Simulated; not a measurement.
# V_Si (+2) in a 64-atom cell of SiC (F-43m)

One charge state (+2) of a vacancy in SiC (F-43m), run in a cell of 64 host atoms with 1 Si taken out.

Calculated with an electronic-structure code; plane-wave PAW DFT, r2SCAN; relaxation and single points of a defect supercell at fixed charge in a uniform background.

## Step 1: The starting structure

The cell holds 63 atoms: 31 Si and 32 C. Cell: a = 8.713 Å, b = 8.713 Å, c = 8.713 Å, α = 90.0°, β = 90.0°, γ = 90.0°. It derives from SiC (space group F-43m). Nearest the centre at fractional (0.500, 0.500, 0.500): C31 at 1.89 Å, C46 at 1.89 Å, C53 at 1.89 Å, C8 at 1.89 Å, Si27 at 3.08 Å, Si28 at 3.08 Å, Si19 at 3.08 Å, Si12 at 3.08 Å. The cell carries charge +2.

Structure file:

```xyz
63
Lattice="8.7132 0.0000 0.0000 0.0000 0.0000 -8.7132 0.0000 8.7132 0.0000" Properties=species:S:1:pos:R:3 pbc="T T T"
Si    0.0000    0.0000    0.0000
Si    0.0000    2.1783   -2.1783
Si    2.1783    2.1783    0.0000
Si    2.1783    0.0000   -2.1783
C     1.0891    3.2674   -1.0891
C     1.0891    1.0891   -3.2674
C     3.2674    1.0891   -1.0891
C     3.2674    3.2674   -3.2674
Si    0.0000    4.3566    0.0000
Si    0.0000    6.5349   -2.1783
Si    2.1783    6.5349    0.0000
Si    2.1783    4.3566   -2.1783
C     1.0891    7.6240   -1.0891
C     1.0891    5.4457   -3.2674
C     3.2674    5.4457   -1.0891
C     3.2674    7.6240   -3.2674
Si    0.0000    0.0000   -4.3566
Si    0.0000    2.1783   -6.5349
Si    2.1783    2.1783   -4.3566
Si    2.1783    0.0000   -6.5349
C     1.0891    3.2674   -5.4457
C     1.0891    1.0891   -7.6240
C     3.2674    1.0891   -5.4457
C     3.2674    3.2674   -7.6240
Si    0.0000    4.3566   -4.3566
Si    0.0000    6.5349   -6.5349
Si    2.1783    6.5349   -4.3566
Si    2.1783    4.3566   -6.5349
C     1.0891    7.6240   -5.4457
C     1.0891    5.4457   -7.6240
C     3.2674    5.4457   -5.4457
C     3.2674    7.6240   -7.6240
Si    4.3566    0.0000    0.0000
Si    4.3566    2.1783   -2.1783
Si    6.5349    2.1783    0.0000
Si    6.5349    0.0000   -2.1783
C     5.4457    3.2674   -1.0891
C     5.4457    1.0891   -3.2674
C     7.6240    1.0891   -1.0891
C     7.6240    3.2674   -3.2674
Si    4.3566    4.3566    0.0000
Si    4.3566    6.5349   -2.1783
Si    6.5349    6.5349    0.0000
Si    6.5349    4.3566   -2.1783
C     5.4457    7.6240   -1.0891
C     5.4457    5.4457   -3.2674
C     7.6240    5.4457   -1.0891
C     7.6240    7.6240   -3.2674
Si    4.3566    0.0000   -4.3566
Si    4.3566    2.1783   -6.5349
Si    6.5349    2.1783   -4.3566
Si    6.5349    0.0000   -6.5349
C     5.4457    3.2674   -5.4457
C     5.4457    1.0891   -7.6240
C     7.6240    1.0891   -5.4457
C     7.6240    3.2674   -7.6240
Si    4.3566    6.5349   -6.5349
Si    6.5349    6.5349   -4.3566
Si    6.5349    4.3566   -6.5349
C     5.4457    7.6240   -5.4457
C     5.4457    5.4457   -7.6240
C     7.6240    5.4457   -5.4457
C     7.6240    7.6240   -7.6240
```

Known beforehand: the electronic dielectric constant, 7.06, and the static one, 10.43, computed on the host (DFPT, PBEsol, on the r2SCAN cell), and a cell off the functional's own equilibrium shifts the ionic part.

The cell's shortest repeat is 8.7 Å.

## Step 2: Relaxing the atoms, r2SCAN

Each atom starts 0.05 Å or so off its site in a random direction: a symmetric start keeps its symmetry, and would miss off-centre moves and Jahn–Teller distortions. Forces are taken at one point at (¼, ¼, ¼). The cell holds 2 electrons fewer than the neutral one, with a uniform background that keeps it neutral on the whole.

The input, qp2.relax/input.yaml:

```yaml
crystal:
  lattice:
    - [4.35659249, 0.0, 0.0]
    - [0.0, 0.0, -4.35659249]
    - [0.0, 4.35659249, 0.0]
  atoms:
    - { symbol: Si, position: [0.0, 0.0, 0.0] }
    - { symbol: Si, position: [0.0, 0.5, 0.5] }
    - { symbol: Si, position: [0.5, 0.0, 0.5] }
    - { symbol: Si, position: [0.5, 0.5, 0.0] }
    - { symbol: C, position: [0.25, 0.25, 0.75] }
    - { symbol: C, position: [0.25, 0.75, 0.25] }
    - { symbol: C, position: [0.75, 0.25, 0.25] }
    - { symbol: C, position: [0.75, 0.75, 0.75] }
  supercell: [2, 2, 2]
  defects: [{ vacancy: 56 }]
total_charge: 2
basis:
  ecutwfc: 500
  xc_grid: 2
hamiltonian:
  xc: r2scan
  pseudopotentials: { kind: paw, paw: { folder: soft_1 } }
kpoints:
  mp_grid: { grid: [1, 1, 1], shift: [0.25, 0.25, 0.25] }
scf:
  occupations: { method: fixed }
  max_iter: 100
output:
  forces: true
  charged_corrections: { epsilon: 7.06, static_epsilon: 10.43 }
relax:
  f_tol: 0.02
  max_steps: 80
  random_displacement: { amplitude: 0.05, seed: 4997 }
checkpoint:
  write: "../qp2.relax.run"
  compress: false
  write_wavefunctions: true
  write_every: 100000
```

Started as:

```console
> dft run input.yaml --threads 8 --pin off --max-ram 15073MiB --backend cpu --events-out ev --progress --plain --runs-dir out
```

Numbers of over 12 decimals in the logs are rounded to 6 here.

The log of the run:

```text
[... repeated set-up lines and file paths are left out, and long positions are rounded to six places ...]
Engine: dft, aarch64-unknown-linux-gnu
Pseudopotentials: kind: paw
Pseudopotential: Si, paw, valence charge 4, recommended cutoff 500 eV (meta_gga), soft_1/Si.paw
Pseudopotential: C, paw, valence charge 4, recommended cutoff 500 eV (meta_gga), soft_1/C.paw
Functional definition: r2SCAN
  parameter k0 = 0.174
  parameter k1 = 0.065
  parameter a1 = 4.9479
  exchange = r2scan_x(k0 = k0, k1 = k1, a1 = a1)
  correlation = r2scan_c
Crystal: 63 atoms, lattice volume = 661.501 Å³
Basis set: ecut = 500 eV, 16831 PW (Γ), exchange–correlation on 128×128×128 points (8 copies of the dense FFT grid, shifted against one another)
Bands: 188, of which v1, the nominal top of the filled ones, is band 125 counted from 1 (124 counted from 0)
Symmetry: 1 space group operations
k-points: 1
Non-local potential: Si, projectors of the file, l = 0: 2, l = 1: 2, l = 2: 1
Non-local potential: C, projectors of the file, l = 0: 2, l = 1: 2, l = 2: 1
PAW form: soft (Blöchl's): semilocal exchange-correlation on the pseudo side does not see the compensation charge
PAW frozen core: Si, regenerated for the run's functional (the file was generated under x = pbe(κ = 0.804, μ = 0.219515), c = pbe(β = 0.066725))
PAW frozen core: C, regenerated for the run's functional (the file was generated under x = pbe(κ = 0.804, μ = 0.219515), c = pbe(β = 0.066725))
PAW one-centre angular grid: Si, 302 points (default); XC on 160 Gauss nodes
PAW one-centre angular grid: C, 302 points (default); XC on 219 of its mesh's 2255 points in the sphere
Initial density: superposition of atomic densities (chi_scale 0.1, normalization cell, long waves kept (reshape's long-wave potential 0.09 eV rms))
Initial wavefunctions: pseudopotential atomic-orbital guess
Functional: x = r2scan, c = r2scan; τ floored in thin density (d = 2e-4 eV/Å³)
SCF iter   1: F=—  HF=-27927.149857 eV  |F-HF|=—  |Δ(HF+E_count)|=         —  Δρ=1.35e-1  dr2=1.52e2  dr2_τ=1.57e1  ethr=3.10e-3  ⟨swp⟩=4.0  Hψ=653  notcnv=0  defer=60
preconditioner: auto → Resta (q_TF=auto, 2.320 Å⁻¹)  ε∞=3.9  [insulator: Δε(μ)=1.492 eV  Ē_g=13.339 eV  n_scr=146 (ndim 8)  ℏωp=22.8 eV  f_vac=0.000  ε∞_Penn≈3.9]
SCF iter   2: F=—  HF=-27889.856031 eV  |F-HF|=—  |Δ(HF+E_count)|=    3.73e1  Δρ=4.98e-2  dr2=1.54e1  dr2_τ=1.89e0  ethr=3.10e-3  ⟨swp⟩=4.0  Hψ=444  notcnv=0  defer=60
SCF iter   3: F=—  HF=-27890.568449 eV  |F-HF|=—  |Δ(HF+E_count)|=   7.12e-1  Δρ=2.13e-2  dr2=2.79e0  dr2_τ=1.61e-1  ethr=3.10e-3  ⟨swp⟩=3.0  Hψ=251  notcnv=0  defer=60
SCF iter   4: F=—  HF=-27890.922145 eV  |F-HF|=—  |Δ(HF+E_count)|=   3.54e-1  Δρ=1.77e-2  dr2=5.24e0  dr2_τ=1.48e-1  ethr=1.12e-3  ⟨swp⟩=3.0  Hψ=192  notcnv=0  defer=61
SCF iter   5: F=—  HF=-27891.038925 eV  |F-HF|=—  |Δ(HF+E_count)|=   1.17e-1  Δρ=1.03e-2  dr2=1.72e0  dr2_τ=8.19e-2  ethr=1.12e-3  ⟨swp⟩=3.0  Hψ=218  notcnv=0  defer=60
SCF iter   6: F=—  HF=-27890.865642 eV  |F-HF|=—  |Δ(HF+E_count)|=   1.73e-1  Δρ=6.39e-3  dr2=6.82e-1  dr2_τ=7.15e-3  ethr=6.86e-4  ⟨swp⟩=2.0  Hψ=132  notcnv=0  defer=61
SCF iter   7: F=—  HF=-27890.782778 eV  |F-HF|=—  |Δ(HF+E_count)|=   8.29e-2  Δρ=3.31e-3  dr2=1.67e-1  dr2_τ=3.14e-3  ethr=2.73e-4  ⟨swp⟩=3.0  Hψ=147  notcnv=0  defer=61
SCF iter   8: F=—  HF=-27890.769177 eV  |F-HF|=—  |Δ(HF+E_count)|=   1.36e-2  Δρ=1.62e-3  dr2=3.57e-2  dr2_τ=6.14e-4  ethr=6.70e-5  ⟨swp⟩=2.0  Hψ=133  notcnv=0  defer=61
SCF iter   9: F=—  HF=-27890.766329 eV  |F-HF|=—  |Δ(HF+E_count)|=   2.85e-3  Δρ=6.87e-4  dr2=5.90e-3  dr2_τ=1.93e-4  ethr=1.43e-5  ⟨swp⟩=3.0  Hψ=240  notcnv=0  defer=61
SCF iter  10: F=—  HF=-27890.766328 eV  |F-HF|=—  |Δ(HF+E_count)|=   1.46e-6  Δρ=1.57e-4  dr2=3.39e-4  dr2_τ=3.20e-5  ethr=2.36e-6  ⟨swp⟩=2.0  Hψ=189  notcnv=0  defer=61
SCF iter  11: F=—  HF=-27890.766302 eV  |F-HF|=—  |Δ(HF+E_count)|=   2.53e-5  Δρ=1.07e-4  dr2=1.44e-4  dr2_τ=7.53e-6  ethr=1.36e-7  ⟨swp⟩=2.0  Hψ=238  notcnv=0  defer=61
SCF iter  12: F=—  HF=-27890.766290 eV  |F-HF|=—  |Δ(HF+E_count)|=   1.28e-5  Δρ=3.60e-5  dr2=1.55e-5  dr2_τ=2.60e-7  ethr=5.76e-8  ⟨swp⟩=1.0  Hψ=131  notcnv=0  defer=61
SCF iter  13: F=-27890.766288 eV  HF=-27890.766290 eV  |F-HF|=2.03e-6  |Δ(HF+E_count)|=   4.30e-7  Δρ=1.56e-5  dr2=2.96e-6  dr2_τ=1.12e-7  ethr=4.00e-9  ⟨swp⟩=4.0  Hψ=525  notcnv=0
SCF 1 converged in 13 iterations: F = -27890.766288 eV  dr2 = 2.96e-6
  greatest PAW one-centre occupation: 0.677 electrons in one spin orbital (limit 2), on the C atom at site 30 (counted from 0), in its partial waves of l = 0
relax step   1: F+E_penalty+E_count = -27890.76628791 eV  Δ(F+E_penalty+E_count) = +0.000e0 eV  max|allowed force component| = 3.113e0 eV/Å  Δτ_max = 0.0000 Å  (13 SCF iters, dr2 threshold 1.00e-5 eV, accepted)
[... the SCF cycles and remarks between the steps are left out from here to the last step ...]
relax step   2: F+E_penalty+E_count = -27893.26018518 eV  Δ(F+E_penalty+E_count) = -2.494e0 eV  max|allowed force component| = 1.503e0 eV/Å  Δτ_max = 0.1951 Å  (7 SCF iters, dr2 threshold 1.00e-4 eV, accepted)
relax step   3: F+E_penalty+E_count = -27893.81267285 eV  Δ(F+E_penalty+E_count) = -5.525e-1 eV  max|allowed force component| = 6.074e-1 eV/Å  Δτ_max = 0.2000 Å  (6 SCF iters, dr2 threshold 1.00e-4 eV, accepted)
relax step   4: F+E_penalty+E_count = -27893.92633231 eV  Δ(F+E_penalty+E_count) = -1.137e-1 eV  max|allowed force component| = 3.710e-1 eV/Å  Δτ_max = 0.1412 Å  (7 SCF iters, dr2 threshold 6.03e-5 eV, accepted)
relax step   5: F+E_penalty+E_count = -27893.95193791 eV  Δ(F+E_penalty+E_count) = -2.561e-2 eV  max|allowed force component| = 3.751e-2 eV/Å  Δτ_max = 0.0534 Å  (6 SCF iters, dr2 threshold 2.25e-5 eV, accepted)
SCF iter   1: F=—  HF=-27893.951781 eV  |F-HF|=—  |Δ(HF+E_count)|=         —  Δρ=4.20e-4  dr2=9.36e-4  dr2_τ=4.73e-4  ethr=4.16e-6  ⟨swp⟩=5.0  Hψ=352  notcnv=0  defer=60
SCF iter   2: F=—  HF=-27893.952018 eV  |F-HF|=—  |Δ(HF+E_count)|=   2.37e-4  Δρ=2.06e-4  dr2=1.64e-4  dr2_τ=8.91e-6  ethr=3.75e-7  ⟨swp⟩=2.0  Hψ=303  notcnv=0  defer=60
SCF iter   3: F=—  HF=-27893.952062 eV  |F-HF|=—  |Δ(HF+E_count)|=   4.45e-5  Δρ=7.93e-5  dr2=4.73e-5  dr2_τ=3.96e-6  ethr=6.55e-8  ⟨swp⟩=2.0  Hψ=250  notcnv=0  defer=60
SCF iter   4: F=—  HF=-27893.952375 eV  |F-HF|=—  |Δ(HF+E_count)|=   3.13e-4  Δρ=2.47e-5  dr2=3.49e-6  dr2_τ=2.25e-7  ethr=1.89e-8  ⟨swp⟩=2.0  Hψ=237  notcnv=0  defer=60
SCF iter   5: F=—  HF=-27893.952376 eV  |F-HF|=—  |Δ(HF+E_count)|=   1.35e-6  Δρ=1.27e-5  dr2=2.11e-6  dr2_τ=1.38e-7  ethr=1.40e-9  ⟨swp⟩=2.0  Hψ=253  notcnv=0  defer=60
SCF iter   6: F=-27893.952376 eV  HF=-27893.952376 eV  |F-HF|=3.64e-10  |Δ(HF+E_count)|=   1.34e-7  Δρ=3.64e-6  dr2=9.20e-8  dr2_τ=6.96e-9  ethr=4.00e-11  ⟨swp⟩=4.0  Hψ=669  notcnv=0
SCF 6 converged in 6 iterations: F = -27893.952376 eV  dr2 = 9.20e-8
relax step   6: F+E_penalty+E_count = -27893.95237630 eV  Δ(F+E_penalty+E_count) = -4.384e-4 eV  max|allowed force component| = 1.271e-2 eV/Å  Δτ_max = 0.0066 Å  (6 SCF iters, accepted)
NSCF: frozen V_eff on 1 k-points
the band table was solved once a step of the walk had ended and its energy, with any forces and stress, was formed, with the checks that follow a solve (1071 applications of the Hamiltonian). They found nothing against the state; [...]
iter 1 solved again at ethr=3.70e-11 eV; its pass at ethr=3.10e-3 eV (dr2=9.26e-8 eV) is discarded
SCF iter   1: F=—  HF=-27893.952376 eV  |F-HF|=—  |Δ(HF+E_count)|=         —  Δρ=3.64e-6  dr2=9.23e-8  dr2_τ=6.97e-9  ethr=3.70e-11  ⟨swp⟩=1.0  Hψ=525  notcnv=0
SCF iter   2: F=-27893.952376 eV  HF=-27893.952376 eV  |F-HF|=9.30e-9  |Δ(HF+E_count)|=   1.94e-8  Δρ=2.10e-6  dr2=2.82e-8  dr2_τ=1.81e-9  ethr=3.69e-11  ⟨swp⟩=4.0  Hψ=451  notcnv=0
SCF 7 converged in 2 iterations: F = -27893.952376 eV  dr2 = 2.82e-8
NSCF: frozen V_eff on 1 k-points
the band table was solved once a step of the walk had ended and its energy, with any forces and stress, was formed, with the checks that follow a solve (676 applications of the Hamiltonian). They found nothing against the state; [...]
SCF converged after 2 iterations
Free energy (F): -27893.952376 eV
Harris-Foulkes:  -27893.952376 eV  (|F-HF|=9.30e-9)
Internal energy: -27893.952376 eV  (E = F + TS)
E sigma→0 (E₀):  -27893.952376 eV
Fermi energy:    8.660127 eV
--- Per-component energies (eV) ---
  E_band       = 705.175302
  E_kinetic    = 4184.105371
  E_local      = -3300.099129  (includes V_loc(G=0)·N_el)
  E_nonlocal   = 1387.645926
  E_hartree    = 1116.923506
  E_xc         = -3163.054244
  E_vxc        = -3676.033339  (∫ρ·V_xc dr)
  E_paw        = -19316.799722  (= ΣΔE_a)
  E_vpaw       = -295.874556  (= ΣTr[D̂ρ^β])
  E_aug_tail   = 0.000451  (compensation charges beyond the density's cutoff)
  E_vtau       = 171.583125  (kinetic-family band-sum trace: ∫τ·v_τ [+ j·A + Jᵃ·Aᵃ] dr)
  E_ewald      = -8799.512345
  E_core_change = -3.162190  (= ΣΔE_core)
  E_smearing   = -0.000000  (= −TS)
  E_closure    = 0.000000  (closes the sum)
  E_deformation_potential = 35.396541  (in the stress; not in F)
  Σ components = -27893.952376   (vs F -27893.952376, Δ=0.00e0)
--- Forces (eV/Å), atoms counted from 1 ---
  atom   1  Si    -0.00124042    -0.00067016     0.00199973
  atom   2  Si    -0.00227444     0.00112404     0.00080480
  [... 5 atoms left out ...]
  atom   8  C     -0.00648369     0.00955965    -0.00263257
  [... 3 atoms left out ...]
  atom  12  Si     0.00847945     0.01151892    -0.00989397
  [... 6 atoms left out ...]
  atom  19  Si     0.00273994     0.00225072     0.00098408
  [... 7 atoms left out ...]
  atom  27  Si    -0.00052956     0.00263648    -0.00156633
  atom  28  Si    -0.00074941     0.00181710    -0.00228256
  [... 2 atoms left out ...]
  atom  31  C      0.00363903    -0.00047316     0.00049982
  [... 12 atoms left out ...]
  atom  44  Si    -0.00154328     0.00126529    -0.00034793
  [... 1 atom left out ...]
  atom  46  C      0.00175179    -0.00007441    -0.00285903
  [... 3 atoms left out ...]
  atom  50  Si     0.00161439     0.00005024     0.00043132
  [... 2 atoms left out ...]
  atom  53  C     -0.00020162     0.00006068    -0.00221250
  [... 10 atoms left out ...]
  max |Σ_I F_I| component: 5.30e-3 eV/Å
--- Charged-cell corrections in eV (Makov–Payne, q = +2.000 e, ε = 10.430) ---
  F (periodic)     = -27893.952376  (uncorrected; the corrections below are reported, never added to it)
  E_corr1          = +0.899136  (monopole, q²α_M/2εL)
  F Makov-Payne    = -27893.053240  (F + E_corr1; no measured alignment; for a localised charge, not one spread in a band: unchecked)
  no potential alignment in this run, which stands beside a crystal: run the host's input off dft write-host-input, and read the two finished runs by dft place-levels (neither reads a slab, a wire or a sheet, whose cell leaves a vacuum)
--- Band table (eV) ---
  k-point 0: bands = ["-6.7935", "-6.0140", "-6.0139", "-5.8809", [... 180 left out ...] "17.6247", "17.6661", "17.7782", "17.7791"]
--- Relaxed structure (6 steps of the walk, 6 accepted, 0 SCFs on fresh bases) ---
  F+E_penalty+E_count = -27893.95237630 eV   max|allowed force component| = 1.271e-2 eV/Å
  atoms:
    - { symbol: Si, position: [0.000260, 0.000282, 0.000479] }
    - { symbol: Si, position: [0.000223, 0.249963, 0.250191] }
    [... 5 atoms left out ...]
    - { symbol: C, position: [0.354654, 0.354585, 0.354691] }
    [... 3 atoms left out ...]
    - { symbol: Si, position: [0.247205, 0.247194, 0.506442] }
    [... 6 atoms left out ...]
    - { symbol: Si, position: [0.247288, 0.506413, 0.247460] }
    [... 7 atoms left out ...]
    - { symbol: Si, position: [0.249901, 0.496195, 0.751081] }
    - { symbol: Si, position: [0.249907, 0.750909, 0.496427] }
    [... 2 atoms left out ...]
    - { symbol: C, position: [0.361139, 0.639044, 0.639251] }
    [... 12 atoms left out ...]
    - { symbol: Si, position: [0.750924, 0.249908, 0.496444] }
    [... 1 atom left out ...]
    - { symbol: C, position: [0.638989, 0.361161, 0.639225] }
    [... 3 atoms left out ...]
    - { symbol: Si, position: [0.496184, 0.750901, 0.250125] }
    [... 2 atoms left out ...]
    - { symbol: C, position: [0.638936, 0.638950, 0.361417] }
    [... 10 atoms left out ...]
```

Wall time 69 s (8 threads of Arm Neoverse N1, shared host); peak memory 1.3 GiB.

The steps of the relaxation:

```tsv
step	energy less that of the first step (eV)	largest force component (eV/Å)
1	0.0000	3.1134
2	-2.4939	1.5026
3	-3.0464	0.6074
4	-3.1600	0.3710
5	-3.1856	0.0375
6	-3.1861	0.0127
```

The atoms that moved most (Å, from the sites as typed, ahead of the random displacement, the mean shift of all atoms taken out):

```tsv
atom	dx	dy	dz	length
C8	-0.179	-0.180	0.179	0.311
C31	-0.122	0.121	-0.121	0.210
C46	0.121	0.121	0.122	0.210
C53	0.120	-0.122	-0.120	0.209
Si34	0.055	-0.025	0.025	0.066
Si19	-0.025	-0.025	-0.054	0.065
Si12	-0.026	0.053	0.026	0.064
Si42	-0.035	0.006	0.002	0.035
```

The largest force component ends at 0.0127 eV/Å, within the tolerance of 0.02 eV/Å. The energy fell by 3.19 eV, counted from the randomly displaced start.

The atoms nearest to the centre after the run:

```tsv
atom	distance (Å)
C53	2.095
C46	2.098
C31	2.099
C8	2.194
Si51	3.086
Si50	3.086
Si28	3.087
Si44	3.087
Si42	3.088
Si27	3.088
Si59	3.101
Si58	3.102
Si57	3.103
Si34	3.112
Si19	3.113
Si12	3.116
```

[end of part 1 of 2]

[Logs are printed without paths, hosts, clocks, repeated set-up lines and the standing remarks that a program may print on its own settings, such as how far it seeks lower states.]

[Hosts, paths, dates, database ids (printed as entryN), source tags and the programs' standing remarks are cut or masked in the printed files.]

[A defect's name tells the site on which it was built; relaxed atoms can leave that site.]

[For some hosts the program warned that the k-mesh of the response run may be too coarse for force constants and the static dielectric constant; such warnings are not shown here.]
